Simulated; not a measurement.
## ZnF2 (P4_2/mnm): F_i (4-fold void), q = 0

One charge state (0) of a self-interstitial in ZnF2 (P4_2/mnm), run in a cell of 72 host atoms with 1 F put in.

Program: an electronic-structure code. Level of theory: plane-wave PAW DFT, PBEsol; relaxation and single points of a defect supercell. Results are calculated unless marked as measured.

## Step 1: Set-up

The cell holds 73 atoms: 24 Zn and 49 F. Its edges and angles: a = 9.434 Å, b = 9.434 Å, c = 9.386 Å, α = 90.0°, β = 90.0°, γ = 90.0°. It derives from ZnF2 (space group P4_2/mnm). Nearest the centre at fractional (0.250, 0.000, 0.250): F73 at 0.00 Å, F27 at 1.88 Å, F11 at 1.88 Å, F4 at 1.88 Å, F24 at 1.88 Å, Zn8 at 2.48 Å, Zn1 at 2.48 Å, Zn19 at 2.48 Å.

Screening for the image-charge correction: ε∞ = (2.57, 2.57, 2.68), ε0 = (8.79, 8.79, 6.75), from a response run on this crystal (DFPT, PBEsol) at that run's own cell.

The cell's shortest repeat is 9.4 Å.

The total moment is held at 1 μB.

## Step 2: Relaxation, PBEsol

Each atom starts 0.05 Å or so off its site in a random direction: a symmetric start keeps its symmetry, and would miss off-centre moves and Jahn–Teller distortions. Forces are taken at one point at (¼, ¼, ¼). The electron count is odd, so at least one spin is unpaired; this run locks the moment at 1 μB.

q0_M1.relax/input.yaml

```yaml
crystal:
  lattice:
    - [9.43438626, 0.0, 0.0]
    - [0.0, 9.43438626, 0.0]
    - [0.0, 0.0, 9.38579051]
  atoms:
    - { symbol: Zn, position: [0.25, 0.25, 0.16666667] }
    - { symbol: Zn, position: [0.0, 0.0, 0.0] }
    - { symbol: F, position: [0.34808194, 0.34808194, 0.0] }
    - { symbol: F, position: [0.40191806, 0.09808194, 0.16666667] }
    - { symbol: F, position: [0.15191806, 0.15191806, 0.0] }
    - { symbol: F, position: [0.09808194, 0.40191806, 0.16666667] }
    - { symbol: Zn, position: [0.25, 0.25, 0.5] }
    - { symbol: Zn, position: [0.0, 0.0, 0.33333333] }
    - { symbol: F, position: [0.34808194, 0.34808194, 0.33333333] }
    - { symbol: F, position: [0.40191806, 0.09808194, 0.5] }
    - { symbol: F, position: [0.15191806, 0.15191806, 0.33333333] }
    - { symbol: F, position: [0.09808194, 0.40191806, 0.5] }
    - { symbol: Zn, position: [0.25, 0.25, 0.83333333] }
    - { symbol: Zn, position: [0.0, 0.0, 0.66666667] }
    - { symbol: F, position: [0.34808194, 0.34808194, 0.66666667] }
    - { symbol: F, position: [0.40191806, 0.09808194, 0.83333333] }
    - { symbol: F, position: [0.15191806, 0.15191806, 0.66666667] }
    - { symbol: F, position: [0.09808194, 0.40191806, 0.83333333] }
    - { symbol: Zn, position: [0.25, 0.75, 0.16666667] }
    - { symbol: Zn, position: [0.0, 0.5, 0.0] }
    - { symbol: F, position: [0.34808194, 0.84808194, 0.0] }
    - { symbol: F, position: [0.40191806, 0.59808194, 0.16666667] }
    - { symbol: F, position: [0.15191806, 0.65191806, 0.0] }
    - { symbol: F, position: [0.09808194, 0.90191806, 0.16666667] }
    - { symbol: Zn, position: [0.25, 0.75, 0.5] }
    - { symbol: Zn, position: [0.0, 0.5, 0.33333333] }
    - { symbol: F, position: [0.34808194, 0.84808194, 0.33333333] }
    - { symbol: F, position: [0.40191806, 0.59808194, 0.5] }
    - { symbol: F, position: [0.15191806, 0.65191806, 0.33333333] }
    - { symbol: F, position: [0.09808194, 0.90191806, 0.5] }
    - { symbol: Zn, position: [0.25, 0.75, 0.83333333] }
    - { symbol: Zn, position: [0.0, 0.5, 0.66666667] }
    - { symbol: F, position: [0.34808194, 0.84808194, 0.66666667] }
    - { symbol: F, position: [0.40191806, 0.59808194, 0.83333333] }
    - { symbol: F, position: [0.15191806, 0.65191806, 0.66666667] }
    - { symbol: F, position: [0.09808194, 0.90191806, 0.83333333] }
    - { symbol: Zn, position: [0.75, 0.25, 0.16666667] }
    - { symbol: Zn, position: [0.5, 0.0, 0.0] }
    - { symbol: F, position: [0.84808194, 0.34808194, 0.0] }
    - { symbol: F, position: [0.90191806, 0.09808194, 0.16666667] }
    - { symbol: F, position: [0.65191806, 0.15191806, 0.0] }
    - { symbol: F, position: [0.59808194, 0.40191806, 0.16666667] }
    - { symbol: Zn, position: [0.75, 0.25, 0.5] }
    - { symbol: Zn, position: [0.5, 0.0, 0.33333333] }
    - { symbol: F, position: [0.84808194, 0.34808194, 0.33333333] }
    - { symbol: F, position: [0.90191806, 0.09808194, 0.5] }
    - { symbol: F, position: [0.65191806, 0.15191806, 0.33333333] }
    - { symbol: F, position: [0.59808194, 0.40191806, 0.5] }
    - { symbol: Zn, position: [0.75, 0.25, 0.83333333] }
    - { symbol: Zn, position: [0.5, 0.0, 0.66666667] }
    - { symbol: F, position: [0.84808194, 0.34808194, 0.66666667] }
    - { symbol: F, position: [0.90191806, 0.09808194, 0.83333333] }
    - { symbol: F, position: [0.65191806, 0.15191806, 0.66666667] }
    - { symbol: F, position: [0.59808194, 0.40191806, 0.83333333] }
    - { symbol: Zn, position: [0.75, 0.75, 0.16666667] }
    - { symbol: Zn, position: [0.5, 0.5, 0.0] }
    - { symbol: F, position: [0.84808194, 0.84808194, 0.0] }
    - { symbol: F, position: [0.90191806, 0.59808194, 0.16666667] }
    - { symbol: F, position: [0.65191806, 0.65191806, 0.0] }
    - { symbol: F, position: [0.59808194, 0.90191806, 0.16666667] }
    - { symbol: Zn, position: [0.75, 0.75, 0.5] }
    - { symbol: Zn, position: [0.5, 0.5, 0.33333333] }
    - { symbol: F, position: [0.84808194, 0.84808194, 0.33333333] }
    - { symbol: F, position: [0.90191806, 0.59808194, 0.5] }
    - { symbol: F, position: [0.65191806, 0.65191806, 0.33333333] }
    - { symbol: F, position: [0.59808194, 0.90191806, 0.5] }
    - { symbol: Zn, position: [0.75, 0.75, 0.83333333] }
    - { symbol: Zn, position: [0.5, 0.5, 0.66666667] }
    - { symbol: F, position: [0.84808194, 0.84808194, 0.66666667] }
    - { symbol: F, position: [0.90191806, 0.59808194, 0.83333333] }
    - { symbol: F, position: [0.65191806, 0.65191806, 0.66666667] }
    - { symbol: F, position: [0.59808194, 0.90191806, 0.83333333] }
    - { symbol: F, position: [0.25, 0.0, 0.25] }
  host:
    repeats: [2, 2, 3]
    atoms:
      - { symbol: Zn, position: [0.5, 0.5, 0.5] }
      - { symbol: Zn, position: [0.0, 0.0, 0.0] }
      - { symbol: F, position: [0.69616388, 0.69616388, 0.0] }
      - { symbol: F, position: [0.80383612, 0.19616388, 0.5] }
      - { symbol: F, position: [0.30383612, 0.30383612, 0.0] }
      - { symbol: F, position: [0.19616388, 0.80383612, 0.5] }
basis:
  ecutwfc: 420
  xc_grid: 2
hamiltonian:
  xc: pbesol
kpoints:
  mp_grid: { grid: [1, 1, 1], shift: [0.25, 0.25, 0.25] }
magnetization:
  spin_polarized: true
  initial_magnetization: 1
  spin_locking: { lock_magnetization: hard }
scf:
  occupations: { method: fixed }
  max_iter: 60
output:
  forces: true
  charged_corrections:
    epsilon: [2.57, 2.57, 2.68]
    static_epsilon: [8.79, 8.79, 6.75]
    defect_position: [0.25, 0.0, 0.25]
relax:
  f_tol: 0.02
  max_steps: 80
  random_displacement: { amplitude: 0.05, seed: 7030 }
checkpoint:
  write: "../q0_M1.relax.run"
  compress: false
  write_wavefunctions: true
  write_every: 100000
```

The run is started by

```console
$ dft run input.yaml --threads 4 --pin off --max-ram 7536MiB --backend cpu --events-out ev --progress --plain --runs-dir out
```

Numbers of over 12 decimals in the logs are rounded to 6 here.

The log of the run:

```text
[... repeated set-up lines and file paths are left out, and long positions are rounded to six places ...]
Engine: dft, aarch64-unknown-linux-gnu
Pseudopotentials: kind: paw
Pseudopotential: Zn, paw, valence charge 12, recommended cutoff 420 eV (normal), Zn.paw
Pseudopotential: F, paw, valence charge 7, recommended cutoff 420 eV (normal), F.paw
Functional definition: PBEsol
  exchange = pbesol_x
  correlation = pbesol_c
Crystal: 73 atoms, lattice volume = 835.407 Å³
Basis set: ecut = 420 eV, 16327 PW (Γ), exchange–correlation on 128×128×128 points (8 copies of the dense FFT grid, shifted against one another)
Bands: 389, of which v1, the nominal top of the filled ones, is band 316 counted from 1 (315 counted from 0)
Symmetry: 1 space group operations
k-points: 1
Non-local potential: Zn, projectors of the file, l = 0: 2, l = 1: 2, l = 2: 3, l = 3: 1
Non-local potential: F, projectors of the file, l = 0: 2, l = 1: 2, l = 2: 1
PAW form: soft (Blöchl's): semilocal exchange-correlation on the pseudo side does not see the compensation charge
PAW frozen core: Zn, regenerated for the run's functional, and the local potential with it (the file was generated under x = pbe(κ = 0.804, μ = 0.219515), c = pbe(β = 0.066725))
PAW frozen core: F, regenerated for the run's functional, and the local potential with it (the file was generated under x = pbe(κ = 0.804, μ = 0.219515), c = pbe(β = 0.066725))
PAW one-centre angular grid: Zn, 590 points (default); XC on 64 Gauss nodes
PAW one-centre angular grid: F, 110 points (default); XC on 64 Gauss nodes
Initial density: superposition of atomic densities (chi_scale 0.1, normalization cell, long waves kept (reshape's long-wave potential 0.50 eV rms))
Starting moments: Σ|m| = 1 μB on 73 of 73 sites
Initial wavefunctions: pseudopotential atomic-orbital guess
Functional: x = pbesol(κ = 0.804, μ = 0.123457), c = pbesol(β = 0.046)
SCF iter   1: F=—  HF=-118071.261608 eV  |F-HF|=—  |Δ(HF+E_count)|=         —  Δρ=1.04e-1 (↑1.02e-1 ↓1.04e-1)  dr2=2.90e2  dr2_m=3.74e-2  M=1.000 μB ∫|m|=1.015 μB  β_m=0.30  ethr=3.10e-3  ⟨swp⟩=5.0  Hψ=2308  notcnv=0  defer=142
preconditioner: auto → Resta (q_TF=auto, 2.604 Å⁻¹)  ε∞=4.3  [insulator: Δε(μ)=0.114 eV  Ē_g=17.770 eV  n_scr=250 (ndim 8)  ℏωp=32.3 eV  f_vac=0.068  ε∞_Penn≈4.3]
spin=Collinear: Resta preconditioning applied to the charge; magnetization (m = ρ↑ − ρ↓) channel mixes plain (no charge-response kernel on spin).
SCF iter   2: F=—  HF=-118011.320296 eV  |F-HF|=—  |Δ(HF+E_count)|=    5.99e1  Δρ=5.18e-2 (↑5.18e-2 ↓5.14e-2)  dr2=5.82e1  dr2_m=6.90e-1  M=1.000 μB ∫|m|=1.060 μB  β_m=0.35  ethr=3.10e-3  ⟨swp⟩=3.5  Hψ=1783  notcnv=0  defer=142
SCF iter   3: F=—  HF=-117994.859023 eV  |F-HF|=—  |Δ(HF+E_count)|=    1.65e1  Δρ=2.92e-2 (↑2.46e-2 ↓2.92e-2)  dr2=1.53e1  dr2_m=8.54e-1  M=1.000 μB ∫|m|=1.082 μB  β_m=0.47  ethr=3.10e-3  ⟨swp⟩=3.0  Hψ=1484  notcnv=0  defer=140
SCF iter   4: F=—  HF=-117988.064013 eV  |F-HF|=—  |Δ(HF+E_count)|=    6.80e0  Δρ=2.09e-2 (↑1.01e-2 ↓2.09e-2)  dr2=4.60e0  dr2_m=5.55e-1  M=1.000 μB ∫|m|=1.093 μB  β_m=0.47  ethr=2.42e-3  ⟨swp⟩=2.0  Hψ=1393  notcnv=0  defer=141
SCF iter   5: F=—  HF=-117986.766923 eV  |F-HF|=—  |Δ(HF+E_count)|=    1.30e0  Δρ=6.90e-3 (↑3.38e-3 ↓6.90e-3)  dr2=5.17e-1  dr2_m=8.39e-2  M=1.000 μB ∫|m|=1.086 μB  β_m=0.54  ethr=7.29e-4  ⟨swp⟩=2.0  Hψ=1448  notcnv=0  defer=142
SCF iter   6: F=—  HF=-117986.893064 eV  |F-HF|=—  |Δ(HF+E_count)|=   1.26e-1  Δρ=3.79e-3 (↑2.25e-3 ↓3.79e-3)  dr2=1.36e-1  dr2_m=2.05e-2  M=1.000 μB ∫|m|=1.092 μB  β_m=0.77  ethr=8.19e-5  ⟨swp⟩=2.0  Hψ=1328  notcnv=0  defer=143
SCF iter   7: F=—  HF=-117986.994279 eV  |F-HF|=—  |Δ(HF+E_count)|=   1.01e-1  Δρ=1.71e-3 (↑9.95e-4 ↓1.71e-3)  dr2=3.76e-2  dr2_m=2.30e-3  M=1.000 μB ∫|m|=1.091 μB  β_m=0.67  ethr=2.15e-5  ⟨swp⟩=3.0  Hψ=1338  notcnv=0  defer=143
SCF iter   8: F=—  HF=-117986.988674 eV  |F-HF|=—  |Δ(HF+E_count)|=   5.60e-3  Δρ=6.38e-4 (↑3.50e-4 ↓6.38e-4)  dr2=5.18e-3  dr2_m=4.70e-4  M=1.000 μB ∫|m|=1.091 μB  β_m=0.71  ethr=5.95e-6  ⟨swp⟩=2.5  Hψ=1378  notcnv=0  defer=143
SCF iter   9: F=—  HF=-117986.991789 eV  |F-HF|=—  |Δ(HF+E_count)|=   3.11e-3  Δρ=4.71e-4 (↑1.75e-4 ↓4.71e-4)  dr2=1.51e-3  dr2_m=3.41e-4  M=1.000 μB ∫|m|=1.092 μB  β_m=0.74  ethr=8.21e-7  ⟨swp⟩=2.0  Hψ=1275  notcnv=0  defer=143
SCF iter  10: F=—  HF=-117986.992088 eV  |F-HF|=—  |Δ(HF+E_count)|=   3.00e-4  Δρ=2.31e-4 (↑9.45e-5 ↓2.31e-4)  dr2=4.27e-4  dr2_m=7.98e-5  M=1.000 μB ∫|m|=1.092 μB  β_m=0.69  ethr=2.39e-7  ⟨swp⟩=2.0  Hψ=1272  notcnv=0  defer=143
SCF iter  11: F=—  HF=-117986.992131 eV  |F-HF|=—  |Δ(HF+E_count)|=   4.21e-5  Δρ=4.94e-5 (↑2.63e-5 ↓4.94e-5)  dr2=1.95e-5  dr2_m=2.99e-6  M=1.000 μB ∫|m|=1.092 μB  β_m=0.67  ethr=6.76e-8  ⟨swp⟩=2.0  Hψ=1271  notcnv=0  defer=143
SCF iter  12: F=—  HF=-117986.992136 eV  |F-HF|=—  |Δ(HF+E_count)|=   5.74e-6  Δρ=3.79e-5 (↑1.26e-5 ↓3.79e-5)  dr2=6.52e-6  dr2_m=2.42e-6  M=1.000 μB ∫|m|=1.092 μB  β_m=0.83  ethr=1.58e-9  ⟨swp⟩=3.0  Hψ=2000  notcnv=0
SCF iter  13: F=-117986.992140 eV  HF=-117986.992140 eV  |F-HF|=1.83e-7  |Δ(HF+E_count)|=   4.18e-6  Δρ=9.85e-6 (↑8.18e-6 ↓9.85e-6)  dr2=1.96e-6  dr2_m=5.62e-8  M=1.000 μB ∫|m|=1.092 μB  ethr=1.03e-9  ⟨swp⟩=3.0  Hψ=1998  notcnv=0
SCF 1 converged in 13 iterations: F = -117986.992140 eV  dr2 = 1.96e-6
  greatest PAW one-centre occupation: 0.995 electrons in one spin orbital (limit 2), on the Zn atom at site 25 (counted from 0), in its partial waves of l = 2
relax step   1: F+E_penalty+E_count = -117986.99214025 eV  Δ(F+E_penalty+E_count) = +0.000e0 eV  max|allowed force component| = 3.669e0 eV/Å  Δτ_max = 0.0000 Å  (13 SCF iters, dr2 threshold 1.00e-5 eV, accepted)
[... the SCF cycles and remarks between the steps are left out from here to the last step ...]
relax step   2: F+E_penalty+E_count = -117989.03109726 eV  Δ(F+E_penalty+E_count) = -2.039e0 eV  max|allowed force component| = 1.444e0 eV/Å  Δτ_max = 0.1961 Å  (9 SCF iters, dr2 threshold 1.00e-4 eV, accepted)
relax step   3: F+E_penalty+E_count = -117989.94780638 eV  Δ(F+E_penalty+E_count) = -9.167e-1 eV  max|allowed force component| = 4.950e-1 eV/Å  Δτ_max = 0.1961 Å  (7 SCF iters, dr2 threshold 1.00e-4 eV, accepted)
relax step   4: F+E_penalty+E_count = -117990.12952311 eV  Δ(F+E_penalty+E_count) = -1.817e-1 eV  max|allowed force component| = 2.411e-1 eV/Å  Δτ_max = 0.1801 Å  (8 SCF iters, dr2 threshold 2.88e-5 eV, accepted)
relax step   5: F+E_penalty+E_count = -117990.22686655 eV  Δ(F+E_penalty+E_count) = -9.734e-2 eV  max|allowed force component| = 2.816e-1 eV/Å  Δτ_max = 0.2000 Å  (9 SCF iters, dr2 threshold 6.83e-6 eV, accepted)
relax step   6: F+E_penalty+E_count = -117990.24819044 eV  Δ(F+E_penalty+E_count) = -2.132e-2 eV  max|allowed force component| = 2.750e-1 eV/Å  Δτ_max = 0.2000 Å  (8 SCF iters, dr2 threshold 1.88e-5 eV, accepted)
relax step   7: F+E_penalty+E_count = -117990.25584349 eV  Δ(F+E_penalty+E_count) = -7.653e-3 eV  max|allowed force component| = 1.727e-1 eV/Å  Δτ_max = 0.0731 Å  (6 SCF iters, dr2 threshold 7.21e-5 eV, accepted)
relax step   8: F+E_penalty+E_count = -117990.25903410 eV  Δ(F+E_penalty+E_count) = -3.191e-3 eV  max|allowed force component| = 1.311e-1 eV/Å  Δτ_max = 0.2000 Å  (9 SCF iters, dr2 threshold 1.18e-5 eV, accepted)
relax step   9: F+E_penalty+E_count = -117990.26510689 eV  Δ(F+E_penalty+E_count) = -6.073e-3 eV  max|allowed force component| = 5.675e-2 eV/Å  Δτ_max = 0.1516 Å  (9 SCF iters, dr2 threshold 6.78e-6 eV, accepted)
relax step  10: F+E_penalty+E_count = -117990.26916091 eV  Δ(F+E_penalty+E_count) = -4.054e-3 eV  max|allowed force component| = 4.475e-2 eV/Å  Δτ_max = 0.0473 Å  (8 SCF iters, dr2 threshold 6.03e-7 eV, accepted)
SCF iter   1: F=—  HF=-117990.267568 eV  |F-HF|=—  |Δ(HF+E_count)|=         —  Δρ=1.17e-3 (↑4.27e-4 ↓1.17e-3)  dr2=5.49e-3  dr2_m=2.83e-3  M=1.000 μB ∫|m|=1.113 μB  β_m=0.30  ethr=4.71e-6  ⟨swp⟩=4.0  Hψ=1739  notcnv=0  defer=143
SCF iter   2: F=—  HF=-117990.267515 eV  |F-HF|=—  |Δ(HF+E_count)|=   5.29e-5  Δρ=7.50e-4 (↑3.15e-4 ↓7.50e-4)  dr2=1.64e-3  dr2_m=1.24e-3  M=1.000 μB ∫|m|=1.113 μB  β_m=0.48  ethr=8.70e-7  ⟨swp⟩=2.0  Hψ=1402  notcnv=0  defer=138
SCF iter   3: F=—  HF=-117990.267887 eV  |F-HF|=—  |Δ(HF+E_count)|=   3.72e-4  Δρ=3.35e-4 (↑9.85e-5 ↓3.35e-4)  dr2=7.65e-4  dr2_m=2.20e-4  M=1.000 μB ∫|m|=1.113 μB  β_m=0.47  ethr=2.61e-7  ⟨swp⟩=2.0  Hψ=1254  notcnv=0  defer=138
SCF iter   4: F=—  HF=-117990.267886 eV  |F-HF|=—  |Δ(HF+E_count)|=   1.39e-6  Δρ=3.92e-5 (↑2.67e-5 ↓3.92e-5)  dr2=1.98e-5  dr2_m=2.92e-6  M=1.000 μB ∫|m|=1.113 μB  β_m=0.64  ethr=1.21e-7  ⟨swp⟩=2.0  Hψ=1257  notcnv=0  defer=138
SCF iter   5: F=—  HF=-117990.269615 eV  |F-HF|=—  |Δ(HF+E_count)|=   1.73e-3  Δρ=3.10e-5 (↑1.61e-5 ↓3.10e-5)  dr2=1.06e-5  dr2_m=9.74e-7  M=1.000 μB ∫|m|=1.113 μB  β_m=0.60  ethr=3.14e-9  ⟨swp⟩=2.0  Hψ=1267  notcnv=0  defer=138
SCF iter   6: F=—  HF=-117990.269614 eV  |F-HF|=—  |Δ(HF+E_count)|=   1.57e-6  Δρ=8.86e-6 (↑3.90e-6 ↓8.86e-6)  dr2=6.29e-7  dr2_m=1.69e-7  M=1.000 μB ∫|m|=1.113 μB  β_m=0.80  ethr=1.68e-9  ⟨swp⟩=2.0  Hψ=1249  notcnv=0  defer=138
SCF iter   7: F=—  HF=-117990.269614 eV  |F-HF|=—  |Δ(HF+E_count)|=   1.27e-7  Δρ=4.12e-6 (↑2.39e-6 ↓4.12e-6)  dr2=2.10e-7  dr2_m=2.42e-8  M=1.000 μB ∫|m|=1.113 μB  β_m=0.79  ethr=9.97e-11  ⟨swp⟩=2.0  Hψ=1269  notcnv=0  defer=138
SCF iter   8: F=-117990.269614 eV  HF=-117990.269614 eV  |F-HF|=1.76e-8  |Δ(HF+E_count)|=   9.27e-9  Δρ=1.25e-6 (↑1.09e-6 ↓1.25e-6)  dr2=2.83e-8  dr2_m=1.39e-9  M=1.000 μB ∫|m|=1.113 μB  ethr=1.58e-11  ⟨swp⟩=3.0  Hψ=2048  notcnv=0
SCF 11 converged in 8 iterations: F = -117990.269614 eV  dr2 = 2.83e-8
relax step  11: F+E_penalty+E_count = -117990.26961402 eV  Δ(F+E_penalty+E_count) = -4.531e-4 eV  max|allowed force component| = 1.350e-2 eV/Å  Δτ_max = 0.0137 Å  (8 SCF iters, accepted)
NSCF: frozen V_eff on 1 k-points
the band table was solved once a step of the walk had ended and its energy, with any forces and stress, was formed, with the checks that follow a solve (2972 applications of the Hamiltonian). They found nothing against the state; [...]
SCF converged after 8 iterations
Stability checked in part: among states of this total moment the steps that led to this state did not find it unstable. No probe was made; neither looks for a lower state of another moment (fixed_total_moment; see scf.lower_state_search)
Magnetization: 1.0000 μB (316.0000 up, 315.0000 down)
Absolute magnetization: 1.1154 μB (∫|ρ↑−ρ↓|, with the PAW one-centre terms)
Spin contamination: 0.0024 ħ² per cell (⟨S²⟩ above its minimum at these occupations)
Per-site moments (μB) at R_I (Å): [(0.000635861, 0.833768), (2.6925522485261064e-5, 0.834781), (0.000837312, 0.833400), [... 70 left out ...]
Free energy (F): -117990.269614 eV
Harris-Foulkes:  -117990.269614 eV  (|F-HF|=1.76e-8)
Internal energy: -117990.269614 eV  (E = F + TS)
E sigma→0 (E₀):  -117990.269614 eV
Fermi energy:    3.599062 (↑ 3.597167, ↓ 3.599062) eV
--- Per-component energies (eV) ---
  E_band       = -1300.403601
  E_kinetic    = 13223.869182
  E_local      = -69317.730342  (includes V_loc(G=0)·N_el)
  E_nonlocal   = 18643.785231
  E_hartree    = 27707.083497
  E_xc         = -7042.745104
  E_vxc        = -6147.889852  (∫ρ·V_xc dr)
  E_paw        = -52698.180899  (= ΣΔE_a)
  E_vpaw       = -13116.690018  (= ΣTr[D̂ρ^β])
  E_aug_tail   = 0.090251  (compensation charges beyond the density's cutoff)
  E_ewald      = -48527.657637
  E_core_change = 21.216207  (= ΣΔE_core)
  E_smearing   = -0.000000  (= −TS)
  E_closure    = -0.000000  (closes the sum)
  Σ components = -117990.269614   (vs F -117990.269614, Δ=0.00e0)
--- Forces (eV/Å), atoms counted from 1 ---
  atom   1  Zn     0.00082354    -0.00050322    -0.00272154
  atom   2  Zn    -0.00271986     0.00101698    -0.00244596
  [... 1 atom left out ...]
  atom   4  F     -0.00051150    -0.00453637     0.00420591
  [... 3 atoms left out ...]
  atom   8  Zn    -0.00483894    -0.00127210    -0.00169021
  [... 2 atoms left out ...]
  atom  11  F      0.00652354    -0.00742205    -0.00005567
  [... 7 atoms left out ...]
  atom  19  Zn    -0.00621303    -0.00146809    -0.00905912
  [... 1 atom left out ...]
  atom  21  F     -0.00117384     0.00003772     0.00395270
  [... 2 atoms left out ...]
  atom  24  F      0.00329323    -0.00073065     0.00225509
  [... 2 atoms left out ...]
  atom  27  F     -0.00075785    -0.00339845     0.00020077
  [... 16 atoms left out ...]
  atom  44  Zn     0.01349769     0.01211036    -0.00081397
  [... 28 atoms left out ...]
  atom  73  F     -0.01209337     0.00313432    -0.00010400
  max |Σ_I F_I| component: 3.30e-5 eV/Å
--- Band table (eV) ---
  k-point 0 ↑: bands = ["-18.7692", "-17.9925", "-17.9315", "-17.8311", [... 381 left out ...] "17.2796", "17.2865", "17.3604", "17.4790"]
  k-point 0 ↓: bands = ["-18.1752", "-17.9437", "-17.8495", "-17.8272", [... 381 left out ...] "17.2838", "17.2887", "17.3626", "17.4802"]
--- Relaxed structure (11 steps of the walk, 11 accepted, 0 SCFs on fresh bases) ---
  F+E_penalty+E_count = -117990.26961402 eV   max|allowed force component| = 1.350e-2 eV/Å
  atoms:
    - { symbol: Zn, position: [0.250507, 0.256745, 0.162801] }
    - { symbol: Zn, position: [-0.002056, -0.000518, -0.001409] }
    [... 1 atom left out ...]
    - { symbol: F, position: [0.416528, 0.121489, 0.156190] }
    [... 3 atoms left out ...]
    - { symbol: Zn, position: [0.001577, -0.003613, 0.331910] }
    [... 2 atoms left out ...]
    - { symbol: F, position: [0.143138, 0.163829, 0.331966] }
    [... 7 atoms left out ...]
    - { symbol: Zn, position: [0.245707, 0.744649, 0.162624] }
    [... 1 atom left out ...]
    - { symbol: F, position: [0.344531, 0.851899, 0.003521] }
    [... 2 atoms left out ...]
    - { symbol: F, position: [0.086605, 0.890617, 0.161602] }
    [... 2 atoms left out ...]
    - { symbol: F, position: [0.383301, 0.793241, 0.331645] }
    [... 16 atoms left out ...]
    - { symbol: Zn, position: [0.496227, 0.013231, 0.331890] }
    [... 28 atoms left out ...]
    - { symbol: F, position: [0.280773, -0.026504, 0.332201] }
```

Wall time 8.6 min (4 threads of Arm Neoverse V1, shared host); peak memory 3.6 GiB; 34 min of CPU time.

[end of part 1 of 2]

[Logs are printed without paths, hosts, clocks, repeated set-up lines and the standing remarks that a program may print on its own settings, such as how far it seeks lower states.]

[Hosts, paths, dates, database ids (printed as entryN), source tags and the programs' standing remarks are cut or masked in the printed files.]

[A defect's name tells the site on which it was built; relaxed atoms can leave that site.]

[For some hosts the program warned that the k-mesh of the response run may be too coarse for force constants and the static dielectric constant; such warnings are not shown here.]
